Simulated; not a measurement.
**Magnetic state of EuCoGe3 from several starts**

A self-consistent run ends on one state, which hangs on the start. Several orders of EuCoGe3 are therefore started and their energies compared.

Calculated with an electronic-structure code; PBEsol with U = 6 eV on Eu f; plane-wave spin-polarised DFT, collinear, default PAW files, self-consistent single point.

## 1. The starting structure

Symmetry: I4mm, No. 107, tetragonal system. The conventional cell has a = 4.289 Å, b = 4.289 Å, c = 9.859 Å, α = 90.00°, β = 90.00°, γ = 90.00°. Eu has 12 Ge at 3.11 to 3.29 Å and 5 Co at 3.35 to 3.42 Å nearest. Nearest to Co lie 5 Ge at 2.27 to 2.33 Å and 5 Eu at 3.35 to 3.42 Å. Nearest to Ge lie 1 Co at 2.27 Å and 4 Ge at 2.76 Å and 4 Eu at 3.11 Å. Nearest to Ge lie 2 Co at 2.33 Å and 6 Ge at 2.76 to 3.03 Å and 4 Eu at 3.24 to 3.29 Å. Farther neighbours are not listed.

## 2. Order 1, typed as ferro ++

A self-consistent run from these starting moments shows which magnetic state they lead to.

All moments start parallel, the simplest order.

File input.yaml:

```yaml
crystal:
  lattice:
    - [-2.1443181821, 2.1443181821, 4.9292683347]
    - [2.1443181821, -2.1443181821, 4.9292683347]
    - [2.1443181821, 2.1443181821, -4.9292683347]
  atoms:
    - { symbol: Eu, position: [0.99712673, 0.99712673, 0.0], spin: 7.0 }
    - { symbol: Co, position: [0.65732027, 0.65732027, 0.0], spin: 2.0 }
    - { symbol: Ge, position: [0.42741127, 0.42741127, 0.0] }
    - { symbol: Ge, position: [0.75062285, 0.25062285, 0.5] }
    - { symbol: Ge, position: [0.25062285, 0.75062285, 0.5] }
magnetization:
  spin_polarized: true
kpoints:
  mp_grid: { grid: [12, 12, 12] }
hamiltonian:
  xc: pbesol
  hubbard:
    sites: [{ species: Eu, l: f, u_eff: 6.0 }]
    projectors: ortho-atomic
scf:
  occupations: { method: fermi_dirac, width: 0.05 }
  lower_state_search: "off"
checkpoint:
  write: ground.run
  compress: false
  write_wavefunctions: false
  write_every: 100000
```

Command:

```console
$ dft run input.yaml --threads 4 --pin off --max-ram 8192MiB --backend cpu --events-out ev --progress --plain --runs-dir out
```

Numbers of over 12 decimals in the logs are rounded to 6 here.

Output:

```text
Engine: dft, x86_64-unknown-linux-gnu
Pseudopotentials: kind: paw
Pseudopotential: Eu, paw, valence charge 17, recommended cutoff 420 eV (normal), Eu.paw
Pseudopotential: Co, paw, valence charge 17, recommended cutoff 420 eV (normal), Co.paw
Pseudopotential: Ge, paw, valence charge 14, recommended cutoff 420 eV (normal), Ge.paw
Functional definition: PBEsol
  exchange = pbesol_x
  correlation = pbesol_c
Crystal: 5 atoms, lattice volume = 90.661 Å³
Basis set: ecut = 420 eV, 1753 PW (Γ)
Bands: 51, of which v1, the nominal top of the filled ones, is band 38 counted from 1 (37 counted from 0)
Symmetry: 8 space group operations
Space group: I4mm (ITA 107), of the structure as read, at distance tolerance 4.5e-5 Å
Magnetic group: BNS 107.227 (UNI 887), of the structure as read, at distance tolerance 4.5e-5 Å
k-points: 163 of 1728 (time reversal used)
Non-local potential: Eu, projectors of the file, l = 0: 3, l = 1: 2, l = 2: 2, l = 3: 3
Non-local potential: Co, projectors of the file, l = 0: 3, l = 1: 2, l = 2: 3, l = 3: 1
Non-local potential: Ge, projectors of the file, l = 0: 2, l = 1: 2, l = 2: 3, l = 3: 1
PAW form: soft (Blöchl's): semilocal exchange-correlation on the pseudo side does not see the compensation charge
PAW frozen core: Eu, regenerated for the run's functional, and the local potential with it (the file was generated under x = pbe(κ = 0.804, μ = 0.219515), c = pbe(β = 0.066725))
PAW frozen core: Co, regenerated for the run's functional, and the local potential with it (the file was generated under x = pbe(κ = 0.804, μ = 0.219515), c = pbe(β = 0.066725))
PAW frozen core: Ge, regenerated for the run's functional, and the local potential with it (the file was generated under x = pbe(κ = 0.804, μ = 0.219515), c = pbe(β = 0.066725))
PAW one-centre angular grid: Eu, 590 points (default); XC on 64 Gauss nodes
PAW one-centre angular grid: Co, 590 points (default); XC on 64 Gauss nodes
PAW one-centre angular grid: Ge, 590 points (default); XC on 64 Gauss nodes
Initial density: superposition of atomic densities (chi_scale 0.1, normalization cell)
Starting moments: Σ|m| = 9 μB on 2 of 5 sites
Initial wavefunctions: pseudopotential atomic-orbital guess
Functional: x = pbesol(κ = 0.804, μ = 0.123457), c = pbesol(β = 0.046)
SCF iter   1: F=—  HF=-26519.678048 eV  |F-HF|=—  |Δ(HF+E_count)|=         —  Δρ=2.13e-1 (↑2.13e-1 ↓2.10e-1)  dr2=2.02e1  dr2_m=3.32e1  M=7.551 μB ∫|m|=7.752 μB  β_m=0.30  ethr=3.10e-3  ⟨swp⟩=6.7  Hψ=57646  notcnv=0  defer=10
preconditioner: auto → Kerker (q_TF=auto, 2.649 Å⁻¹)  [metal: Δε(μ)=0.017 eV  Ē_g=18.250 eV  σ=0.050 eV  W_gap=0.08  n_scr=32 (ndim 8)  ℏωp=31.7 eV  f_vac=0.000  D(μ)=1.74/eV (n_scr^D=10)]
spin=Collinear: Kerker preconditioning applied to the charge; magnetization (m = ρ↑ − ρ↓) channel mixes plain (no charge-response kernel on spin).
SCF iter   2: F=—  HF=-26519.958380 eV  |F-HF|=—  |Δ(HF+E_count)|=   2.80e-1  Δρ=1.71e-1 (↑1.71e-1 ↓1.20e-1)  dr2=8.34e0  dr2_m=1.48e1  M=7.733 μB ∫|m|=8.086 μB  β_m=0.30  ethr=3.10e-3  ⟨swp⟩=3.1  Hψ=36909  notcnv=0  defer=1574
SCF iter   3: F=—  HF=-26520.108119 eV  |F-HF|=—  |Δ(HF+E_count)|=   1.50e-1  Δρ=1.04e-1 (↑1.04e-1 ↓1.00e-1)  dr2=4.05e0  dr2_m=8.15e0  M=7.381 μB ∫|m|=7.653 μB  β_m=0.30  ethr=3.10e-3  ⟨swp⟩=2.3  Hψ=34512  notcnv=0  defer=1588
SCF iter   4: F=—  HF=-26519.970324 eV  |F-HF|=—  |Δ(HF+E_count)|=   1.38e-1  Δρ=6.34e-2 (↑6.25e-2 ↓6.34e-2)  dr2=7.75e-1  dr2_m=2.99e0  M=7.347 μB ∫|m|=7.648 μB  β_m=0.30  ethr=3.10e-3  ⟨swp⟩=3.5  Hψ=28885  notcnv=0  defer=1539
SCF iter   5: F=—  HF=-26520.320532 eV  |F-HF|=—  |Δ(HF+E_count)|=   3.50e-1  Δρ=6.40e-2 (↑6.40e-2 ↓5.98e-2)  dr2=1.70e0  dr2_m=2.81e0  M=7.304 μB ∫|m|=7.560 μB  β_m=0.30  ethr=1.02e-3  ⟨swp⟩=3.3  Hψ=35502  notcnv=0  defer=1571
SCF iter   6: F=—  HF=-26520.134465 eV  |F-HF|=—  |Δ(HF+E_count)|=   1.86e-1  Δρ=3.82e-2 (↑3.82e-2 ↓3.33e-2)  dr2=2.05e-1  dr2_m=1.02e0  M=7.265 μB ∫|m|=7.527 μB  β_m=0.30  ethr=1.02e-3  ⟨swp⟩=3.4  Hψ=30677  notcnv=0  defer=1591
SCF iter   7: F=—  HF=-26520.177259 eV  |F-HF|=—  |Δ(HF+E_count)|=   4.28e-2  Δρ=3.04e-2 (↑2.39e-2 ↓3.04e-2)  dr2=7.59e-2  dr2_m=6.00e-1  M=7.184 μB ∫|m|=7.425 μB  β_m=0.30  ethr=2.69e-4  ⟨swp⟩=2.5  Hψ=22056  notcnv=0  defer=1445
SCF iter   8: F=—  HF=-26520.199243 eV  |F-HF|=—  |Δ(HF+E_count)|=   2.20e-2  Δρ=2.17e-2 (↑1.86e-2 ↓2.17e-2)  dr2=1.18e-2  dr2_m=3.37e-1  M=7.150 μB ∫|m|=7.376 μB  β_m=0.30  ethr=9.99e-5  ⟨swp⟩=2.4  Hψ=25670  notcnv=0  defer=1445
SCF iter   9: F=—  HF=-26520.216769 eV  |F-HF|=—  |Δ(HF+E_count)|=   1.75e-2  Δρ=1.75e-2 (↑1.50e-2 ↓1.75e-2)  dr2=1.55e-2  dr2_m=2.17e-1  M=7.126 μB ∫|m|=7.338 μB  β_m=0.30  ethr=1.55e-5  ⟨swp⟩=2.1  Hψ=24033  notcnv=0  defer=1445
Mixer restart at iter 9: flushing history
spin-set hold released at iteration 9 (site moments contracting): the magnetisation degrees of freedom join the quasi-Newton model from the next iteration; the mixer history was flushed
[...]
SCF iter  11: F=—  HF=-26520.349211 eV  |F-HF|=—  |Δ(HF+E_count)|=   1.21e-1  Δρ=3.03e-2 (↑1.77e-2 ↓3.03e-2)  dr2=1.62e0  dr2_m=3.34e-2  M=7.006 μB ∫|m|=7.160 μB  β_m=0.33  ethr=4.32e-6  ⟨swp⟩=3.7  Hψ=39898  notcnv=0  defer=1445  recentre
SCF iter  12: F=—  HF=-26520.246104 eV  |F-HF|=—  |Δ(HF+E_count)|=   1.03e-1  Δρ=6.81e-3 (↑6.81e-3 ↓4.52e-3)  dr2=3.12e-3  dr2_m=2.66e-2  M=7.030 μB ∫|m|=7.189 μB  β_m=0.73  ethr=4.32e-6  ⟨swp⟩=3.1  Hψ=40671  notcnv=0  defer=1455
SCF iter  13: F=—  HF=-26520.255839 eV  |F-HF|=—  |Δ(HF+E_count)|=   9.74e-3  Δρ=3.64e-3 (↑3.64e-3 ↓1.52e-3)  dr2=9.89e-3  dr2_m=3.78e-3  M=6.917 μB ∫|m|=7.168 μB  β_m=0.58  ethr=4.10e-6  ⟨swp⟩=2.6  Hψ=33412  notcnv=0  defer=1451
SCF iter  14: F=—  HF=-26520.253879 eV  |F-HF|=—  |Δ(HF+E_count)|=   1.96e-3  Δρ=1.85e-3 (↑1.85e-3 ↓7.01e-4)  dr2=1.76e-3  dr2_m=1.14e-3  M=6.946 μB ∫|m|=7.166 μB  β_m=0.46  ethr=4.10e-6  ⟨swp⟩=2.5  Hψ=29463  notcnv=0  defer=1451
SCF iter  15: F=—  HF=-26520.253192 eV  |F-HF|=—  |Δ(HF+E_count)|=   6.87e-4  Δρ=5.59e-4 (↑5.59e-4 ↓1.94e-4)  dr2=1.71e-4  dr2_m=1.05e-4  M=6.938 μB ∫|m|=7.169 μB  β_m=0.65  ethr=2.31e-6  ⟨swp⟩=2.1  Hψ=25305  notcnv=0  defer=1449
SCF iter  16: F=—  HF=-26520.253131 eV  |F-HF|=—  |Δ(HF+E_count)|=   6.11e-5  Δρ=1.63e-4 (↑1.44e-4 ↓1.63e-4)  dr2=5.14e-5  dr2_m=1.79e-6  M=6.936 μB ∫|m|=7.170 μB  β_m=0.82  ethr=2.25e-7  ⟨swp⟩=2.0  Hψ=23565  notcnv=0  defer=1449
SCF iter  17: F=—  HF=-26520.253132 eV  |F-HF|=—  |Δ(HF+E_count)|=   7.07e-7  Δρ=1.23e-4 (↑1.03e-4 ↓1.23e-4)  dr2=3.60e-5  dr2_m=1.09e-7  M=6.936 μB ∫|m|=7.171 μB  β_m=0.78  ethr=6.76e-8  ⟨swp⟩=1.6  Hψ=16853  notcnv=0  defer=1449
SCF iter  18: F=—  HF=-26520.253130 eV  |F-HF|=—  |Δ(HF+E_count)|=   2.26e-6  Δρ=1.72e-5 (↑1.72e-5 ↓2.88e-6)  dr2=2.50e-7  dr2_m=7.60e-8  M=6.936 μB ∫|m|=7.171 μB  β_m=0.89  ethr=4.74e-8  ⟨swp⟩=1.3  Hψ=15555  notcnv=0  defer=1449
SCF iter  19: F=—  HF=-26520.253130 eV  |F-HF|=—  |Δ(HF+E_count)|=   3.42e-8  Δρ=1.23e-5 (↑1.23e-5 ↓9.72e-6)  dr2=3.73e-7  dr2_m=1.68e-9  M=6.936 μB ∫|m|=7.171 μB  β_m=0.90  ethr=1.32e-10  ⟨swp⟩=11.9  Hψ=68404  notcnv=0
SCF iter  20: F=-26520.253130 eV  HF=-26520.253130 eV  |F-HF|=4.02e-9  |Δ(HF+E_count)|=   1.96e-8  Δρ=1.36e-6 (↑1.36e-6 ↓1.29e-6)  dr2=4.99e-9  dr2_m=2.24e-11  M=6.936 μB ∫|m|=7.171 μB  ethr=1.32e-10  ⟨swp⟩=1.6  Hψ=35343  notcnv=0
SCF 1 converged in 20 iterations: F = -26520.253130 eV  dr2 = 4.99e-9
  greatest PAW one-centre occupation: 1.001 electrons in one spin orbital (limit 2), on the Co atom at site 1 (counted from 0), in its partial waves of l = 1
SCF converged after 20 iterations
Magnetization: 6.9360 μB (41.4680 up, 34.5320 down)
Absolute magnetization: 7.1700 μB (∫|ρ↑−ρ↓|, with the PAW one-centre terms)
Spin contamination: 0.0957 ħ² per cell (⟨S²⟩ above its minimum at these occupations)
Per-site moments (μB) at R_I (Å): [(6.853663, 1.282641), (-0.067142, 0.934959), (-0.00490926, 0.934959), (-0.00898154, 0.962477), (-0.00898154, 0.962477)]
Free energy (F): -26520.253130 eV
Harris-Foulkes:  -26520.253130 eV  (|F-HF|=4.02e-9)
Internal energy: -26520.237206 eV  (E = F + TS)
E sigma→0 (E₀):  -26520.245168 eV
Entropy (-TS):   -0.015924 eV (-3.185 meV/atom)
Fermi energy:    13.097718 eV
--- Per-component energies (eV) ---
  E_band       = -545.771824
  E_kinetic    = 1147.535465
  E_local      = -11786.692008  (includes V_loc(G=0)·N_el)
  E_nonlocal   = 2194.580406
  E_hartree    = 5088.357915
  E_xc         = -562.239707
  E_vxc        = -605.883375  (∫ρ·V_xc dr)
  E_hubbard    = 0.324775  (on-site DFT+U / exact-exchange correction)
  E_vhub       = -20.099725  (the Hubbard potential's part of the band-sum identity)
  E_paw        = -13708.365156  (= ΣΔE_a)
  E_vpaw       = -1651.924626  (= ΣTr[D̂ρ^β])
  E_aug_tail   = 0.001152  (compensation charges beyond the density's cutoff)
  E_ewald      = -8897.269106
  E_core_change = 3.529059  (= ΣΔE_core)
  E_smearing   = -0.015924  (= −TS)
  E_closure    = 0.000000  (closes the sum)
  Σ components = -26520.253130   (vs F -26520.253130, Δ=0.00e0)
Occupation matrices written to <dir>
```

It took 53 s on 4 threads of Intel Xeon Platinum 8488C (Sapphire Rapids), shared host; peak memory 1.5 GiB.

In the SCF lines HF is the Harris–Foulkes energy and dr2 the Hartree energy of the density residual, in eV; the loop may stop once dr2 is under the threshold and the program's other checks hold. Hψ counts applications of the Hamiltonian.

Site moment by atom:

| atom | site moment (μB) |
| --- | --- |
| Eu1 | 6.85 |
| Co2 | -0.07 |
| Ge3 | 0.00 |
| Ge4 | -0.01 |
| Ge5 | -0.01 |

The run ends ferromagnetic, with moments up to 6.85 μB; some typed moments fell under 0.15 μB.

## 3. Run 2 (ferri +−)

Opposed moments come next; the k mesh has the same density, so that energies compare.

Changes to input.yaml since step 2:

```diff
@@ -7,3 +7,3 @@
     - { symbol: Eu, position: [0.99712673, 0.99712673, 0.0], spin: 7.0 }
-    - { symbol: Co, position: [0.65732027, 0.65732027, 0.0], spin: 2.0 }
+    - { symbol: Co, position: [0.65732027, 0.65732027, 0.0], spin: -2.0 }
     - { symbol: Ge, position: [0.42741127, 0.42741127, 0.0] }
```

Output:

```text
[...]
Crystal: 5 atoms, lattice volume = 90.661 Å³
Basis set: ecut = 420 eV, 1753 PW (Γ)
Bands: 51, of which v1, the nominal top of the filled ones, is band 38 counted from 1 (37 counted from 0)
[... 1 set-up line as in the run before ...]
[...]
k-points: 163 of 1728 (time reversal used)
[...]
Starting moments: Σ|m| = 9 μB on 2 of 5 sites
[...]
SCF iter   1: F=—  HF=-26519.818660 eV  |F-HF|=—  |Δ(HF+E_count)|=         —  Δρ=2.47e-1 (↑2.47e-1 ↓1.63e-1)  dr2=1.94e1  dr2_m=3.27e1  M=6.961 μB ∫|m|=7.957 μB  β_m=0.30  ethr=3.10e-3  ⟨swp⟩=6.4  Hψ=57822  notcnv=0  defer=18
[...]
SCF iter  20: F=-26520.253130 eV  HF=-26520.253130 eV  |F-HF|=9.17e-10  |Δ(HF+E_count)|=   1.22e-8  Δρ=7.88e-7 (↑7.88e-7 ↓3.93e-7)  dr2=1.06e-9  dr2_m=9.33e-11  M=6.936 μB ∫|m|=7.171 μB  ethr=1.32e-10  ⟨swp⟩=10.3  Hψ=62005  notcnv=0
SCF 1 converged in 20 iterations: F = -26520.253130 eV  dr2 = 1.06e-9
[...]
SCF converged after 20 iterations
Magnetization: 6.9360 μB (41.4680 up, 34.5320 down)
Absolute magnetization: 7.1700 μB (∫|ρ↑−ρ↓|, with the PAW one-centre terms)
[...]
Per-site moments (μB) at R_I (Å): [(6.853665, 1.282641), (-0.067142, 0.934959), (-0.00490892, 0.934959), (-0.00898177, 0.962477), (-0.00898177, 0.962477)]
Free energy (F): -26520.253130 eV
[...]
Internal energy: -26520.237206 eV  (E = F + TS)
E sigma→0 (E₀):  -26520.245168 eV
Entropy (-TS):   -0.015924 eV (-3.185 meV/atom)
Fermi energy:    13.097724 eV
[...]
Occupation matrices written to <dir>
```

Elapsed: 52 s, on 4 threads; peak memory 1.5 GiB.

Site moment by atom:

| atom | site moment (μB) |
| --- | --- |
| Eu1 | 6.85 |
| Co2 | -0.07 |
| Ge3 | 0.00 |
| Ge4 | -0.01 |
| Ge5 | -0.01 |

The run ends ferromagnetic, with moments up to 6.85 μB; some typed moments fell under 0.15 μB.

## 4. Start 3: antiferro q=(0,1/2,0) +−−+

Wavevectors q are in fractions of the reciprocal vectors of the first cell as typed.

This order needs a doubled cell of 10 atoms.

input.yaml, the sections that differ from step 3:

```yaml
crystal:
  lattice:
    - [-2.1443181821, 2.1443181821, 4.9292683347]
    - [4.2886363642, -4.2886363642, 9.8585366694]
    - [2.1443181821, 2.1443181821, -4.9292683347]
  atoms:
    - { symbol: Eu, position: [0.99712673, 0.498563365, 0.0], spin: 7.0 }
    - { symbol: Eu, position: [0.99712673, 0.998563365, 0.0], spin: -7.0 }
    - { symbol: Co, position: [0.65732027, 0.328660135, 0.0], spin: -2.0 }
    - { symbol: Co, position: [0.65732027, 0.828660135, 0.0], spin: 2.0 }
    - { symbol: Ge, position: [0.42741127, 0.213705635, 0.0] }
    - { symbol: Ge, position: [0.42741127, 0.713705635, 0.0] }
    - { symbol: Ge, position: [0.75062285, 0.125311425, 0.5] }
    - { symbol: Ge, position: [0.75062285, 0.625311425, 0.5] }
    - { symbol: Ge, position: [0.25062285, 0.375311425, 0.5] }
    - { symbol: Ge, position: [0.25062285, 0.875311425, 0.5] }
kpoints:
  mp_grid: { grid: [12, 6, 12] }
# magnetization, hamiltonian, scf, checkpoint: as in step 3
```

Output:

```text
[...]
Crystal: 10 atoms, lattice volume = 181.322 Å³
Basis set: ecut = 420 eV, 3533 PW (Γ)
Bands: 102, of which v1, the nominal top of the filled ones, is band 76 counted from 1 (75 counted from 0)
Symmetry: 2 space group operations
[...]
k-points: 242 of 864 (time reversal used)
[...]
Starting moments: Σ|m| = 18 μB on 4 of 10 sites
[...]
Free energy (F): -53040.513135 eV
[...]
Internal energy: -53040.481597 eV  (E = F + TS)
E sigma→0 (E₀):  -53040.497366 eV
Entropy (-TS):   -0.031538 eV (-3.154 meV/atom)
Fermi energy:    13.099252 eV
[...]
Occupation matrices written to <dir>
[key lines of the parts left out:]
SCF converged after 20 iterations
Magnetization: 0.0000 μB (76.0000 up, 76.0000 down)
```

Wall time 2.6 min (4 threads); peak memory 5.8 GiB; 10 min of CPU time.

Site moment by atom:

| atom | site moment (μB) |
| --- | --- |
| Eu1 | 6.86 |
| Eu2 | -6.86 |
| Co3 | 0.00 |
| Co4 | 0.00 |
| Ge5 | 0.00 |
| Ge6 | 0.00 |
| Ge7 | 0.00 |
| Ge8 | 0.00 |
| Ge9 | 0.00 |
| Ge10 | 0.00 |

The run ends antiferromagnetic, with moments up to 6.86 μB; some typed moments fell under 0.15 μB, 0.688 meV an atom below the first run in free energy.

## 5. Order 4, typed as antiferro q=(1/2,1/2,1/2) +−−+

The density is converged from the given moments; the state reached depends on that start.

This order needs a doubled cell of 10 atoms.

This run holds the same structure in another cell (a 5.787 → 11.575 Å, b 11.575 → 9.859 Å, c 5.787 → 4.289 Å, α 136.5 → 90.0°, β 136.5 → 68.3°, γ 63.2 → 31.6°).

input.yaml, the sections that differ from step 4:

```yaml
crystal:
  lattice:
    - [-4.2886363642, 4.2886363642, 9.8585366694]
    - [0.0, 0.0, 9.8585366694]
    - [0.0, 4.2886363642, 0.0]
  atoms:
    - { symbol: Eu, position: [0.0, 0.99712673, 0.0], spin: 7.0 }
    - { symbol: Eu, position: [0.5, 0.99712673, 0.0], spin: -7.0 }
    - { symbol: Co, position: [0.0, 0.65732027, 0.0], spin: -2.0 }
    - { symbol: Co, position: [0.5, 0.65732027, 0.0], spin: 2.0 }
    - { symbol: Ge, position: [0.0, 0.42741127, 0.0] }
    - { symbol: Ge, position: [0.5, 0.42741127, 0.0] }
    - { symbol: Ge, position: [0.0, 0.25062285, 0.5] }
    - { symbol: Ge, position: [0.5, 0.25062285, 0.5] }
    - { symbol: Ge, position: [0.5, 0.75062285, 0.5] }
    - { symbol: Ge, position: [0.0, 0.75062285, 0.5] }
kpoints:
  mp_grid: { grid: [6, 12, 12] }
# magnetization, hamiltonian, scf, checkpoint: as in step 4
```

Output:

```text
[...]
Free energy (F): -53040.509473 eV
[...]
Internal energy: -53040.477633 eV  (E = F + TS)
E sigma→0 (E₀):  -53040.493553 eV
Entropy (-TS):   -0.031840 eV (-3.184 meV/atom)
Fermi energy:    13.095148 eV
[...]
Occupation matrices written to <dir>
[key lines of the parts left out:]
SCF converged after 20 iterations
Magnetization: 0.0000 μB (76.0000 up, 76.0000 down)
```

Elapsed: 67 s, on 4 threads; peak memory 2.8 GiB.

The run ends antiferromagnetic, with moments up to 6.86 μB; some typed moments fell under 0.15 μB, 0.321 meV an atom below the first run in free energy.

## 6. The states side by side

Lowest of the starts tried; no proof of the ground state; magnetic atoms are those with over 0.25 μB in the lowest state with moments; «order kept» is no where a typed moment turned over or fell under 0.15 μB. Ranking, by row:

| typed order | final state | order kept | energy over the lowest (meV an atom) | energy (meV a magnetic atom) | largest moment (μB) | net moment (μB a cell) | atoms |
| --- | --- | --- | --- | --- | --- | --- | --- |
| antiferro q=(0,1/2,0) +--+ | antiferromagnetic | no | 0 | 0 | 6.86 | 0 | 10 |
| antiferro q=(1/2,1/2,1/2) +--+ | antiferromagnetic | no | 0.366 | 1.831 | 6.856 | 0 | 10 |
| ferri +- | ferromagnetic | no | 0.688 | 3.438 | 6.854 | 6.936 | 5 |
| ferro ++ | ferromagnetic | no | 0.688 | 3.438 | 6.854 | 6.936 | 5 |

## 7. Outcome

```json
{"lowest state found": "antiferromagnetic (typed antiferro q=(0,1/2,0) +−−+)", "largest site moment in that state": "6.86 μB", "net moment a cell in that state": "0 μB", "next state": "antiferromagnetic, 1.83 meV a magnetic atom higher"}
```

**Reading.** Of the runs that finished, the antiferromagnetic state from the start «antiferro q=(0,1/2,0) +−−+» lies lowest, with moments up to 6.86 μB, 1.8 meV a magnetic atom below the next, another antiferromagnetic state. The two lowest states lie so close that the mesh, the functional or spin–orbit coupling could swap them.

Caveats: Only free energies at a smearing of 0.05 eV are compared; with states at the Fermi level the differences shift at zero width. Only 3 distinct collinear end states were compared; further patterns, canted and longer-period orders are not in the ranking. The cell is a computed entry of a database, at its computed volume; whether it is the phase that this substance takes at low temperature was not checked, so the results belong to this structure alone. The program's own search for lower states was off in the run that this rests on. The 4f shell is half filled, so it carries no orbital moment to first order.

[Logs and program files are shortened in this print: banners, set-up blocks, solver, clock and traceback lines can be left out without a mark of their own.]

[Logs are printed without paths, hosts, clocks, repeated set-up lines and the standing remarks that a program may print on its own settings, such as how far it seeks lower states.]

[Hosts, paths, dates, database ids (printed as entryN), source tags and the programs' standing remarks are cut or masked in the printed files.]

[Where a cell is said to come from a database of computed structures, the database is the Materials Project.]
